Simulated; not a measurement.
## NaCl (Fm-3m): heat capacity C_V against temperature, fitted and tested on a withheld row

The database entry behind the starting cell differs from later determinations by our own check (an axis about 0.4 % short against later determinations), so it need not match the best structure at ambient conditions.

System: NaCl (Fm-3m), 1 Na and 1 Cl in the cell. Cell as run: a = 3.961, b = 3.961, c = 3.961 Å, angles 60.0, 60.0, 60.0°, 2 atoms. From the study “Lattice dynamics of NaCl (Fm-3m)”.

Method: DFT PBEsol, scalar-relativistic, plane waves, PAW. Settings shared by all rows: cutoff 420 eV, 8×8×8 k-mesh, 4×4×4 q-mesh, fixed occupations. Without the field, the optical modes at Γ form one degenerate level at 166 cm⁻¹. These are harmonic frequencies at zero temperature: anharmonic shifts, linewidths and thermal expansion are left out.

Harmonic thermodynamic functions per atom, from the density of states. Interpolated from a 4×4×4 q mesh.

Results; the value marked ? is withheld:

```csv
temperature (K),heat capacity C_V (J/mol-atom/K)
0,0.00
50,8.16
100,17.66
200,22.74
300,?
400,24.36
500,24.57
600,24.68
700,24.75
800,24.79
900,24.82
1000,24.85
```

**Question.** Choose a law, fit it, and give the withheld heat capacity C_V (temperature = 300 K).

**Law.** At high temperature the harmonic heat capacity approaches 3R as C_V = 3R (1 − Θ²/20T² + b/T⁴), a parabola in 1/T², with Θ the second-moment Debye temperature. Only rows above 0.85 × 3R are used. In symbols, C_V = c0 + c1 w + c2 w², w = 10⁴/T², with heat capacity C_V in J/mol-atom/K.

**Fit.** Least squares on 8 rows gives c0 = 24.9394, c1 = -9.3996 and c2 = 2.407.

```csv
temperature (K),w,computed,fit,computed − fit
200,0.25,22.74,22.740,0.000
400,0.0625,24.36,24.361,-0.001
500,0.04,24.57,24.567,0.003
600,0.027778,24.68,24.680,0.000
700,0.020408,24.75,24.749,0.001
800,0.015625,24.79,24.793,-0.003
900,0.012346,24.82,24.824,-0.004
1000,0.01,24.85,24.846,0.004
```

The intercept, 24.94, stands against 3R = 24.94 J/(mol K). From the linear term, Θ = √(−20 × 10⁴ c1 / c0) = 275 K.

**Prediction.** At temperature = 300 K, w = 0.11111, so the law predicts 23.925 J/mol-atom/K. The computed value is 23.92 J/mol-atom/K, within one unit of its last digit of the prediction. The row lies between fitted rows, so this is an interpolation. The miss is of the size of the rounding of the printed values.

The run (DFPT phonons, PBEsol, NaCl, 2 atoms, k-mesh 8×8×8, cutoff 420 eV, q-mesh 4×4×4) took 23 s on 4 threads of AMD EPYC 9R45 (Zen 5), shared host.

[Logs are printed without paths, hosts, clocks, repeated set-up lines and the standing remarks that a program may print on its own settings, such as how far it seeks lower states.]

[Hosts, paths, dates, database ids (printed as entryN), source tags and the programs' standing remarks are cut or masked in the printed files.]
